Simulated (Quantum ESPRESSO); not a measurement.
## BaTiO3: electronic free energy of the static lattice less the lowest against volume, fitted and tested on a withheld row

System: BaTiO3, 1 Ba, 1 Ti and 3 O in the cell, space group Pm-3m. From the study “BaTiO3 (Pm-3m): zone-centre phonons”.

Method: DFT LDA, scalar-relativistic, plane waves, PseudoDojo norm-conserving pseudopotentials (Quantum ESPRESSO 7.5). Settings shared by all rows: cutoff 92 Ry, 8×8×8 k-mesh, fixed occupations, SCF threshold 1.00e-12 Ry. Spin-orbit coupling is left out, which can matter for the heavy elements here.

Each row is one run; the cell is scaled evenly and the fractional positions agree within 0.0002.

The table, with one value held back (times on 4 MPI ranks of Arm Neoverse V1, shared host):

| volume (Å³/atom) | electronic free energy of the static lattice less the lowest (meV/atom) | time |
| --- | --- | --- |
| 11.48 | 30.02 | 42 s |
| 11.846 | 7.09 | 48 s |
| 12.212 | 0.00 | 60 s |
| 12.579 | ? | 43 s |
| 12.945 | 24.09 | 78 s |

Choose a law, fit it, and give the withheld electronic free energy of the static lattice less the lowest (volume = 12.579 Å³/atom).

**Law.** Energy against volume follows the Birch–Murnaghan form, which is a polynomial in the Eulerian strain: second order (which fixes B′ at 4), a parabola in t = (V/12.212)^(−2/3) − 1. In symbols, E = c0 + c1 t + c2 t², with electronic free energy of the static lattice less the lowest in meV/atom.

**Fit.** Least squares on 4 rows gives c0 = -0.050495, c1 = 7.0851 and c2 = 16809.3.

| volume (Å³/atom) | t | computed | fit | computed − fit |
| --- | --- | --- | --- | --- |
| 11.48 | 0.042069 | 30.02 | 29.997 | 0.023 |
| 11.846 | 0.020493 | 7.09 | 7.154 | -0.064 |
| 12.212 | 0 | 0.00 | -0.050 | 0.050 |
| 12.945 | -0.038115 | 24.09 | 24.099 | -0.009 |

The slope vanishes at t = -2.11e-4, so the minimum lies at V = 12.212 × (1 + t)^(−3/2) = 12.22 Å³/atom. There B = V d²E/dV² = (4/9)(1 + t)² (d²E/dt²) / V = 196 GPa.

**Prediction.** At volume = 12.579 Å³/atom, t = -0.019546, so the law predicts 6.233 meV/atom. The computed value is 6.35 meV/atom, 0.117 above the prediction. The row lies between fitted rows, so this is an interpolation.

[Hosts, paths, dates, database ids (printed as entryN), source tags and the programs' standing remarks are cut or masked in the printed files.]
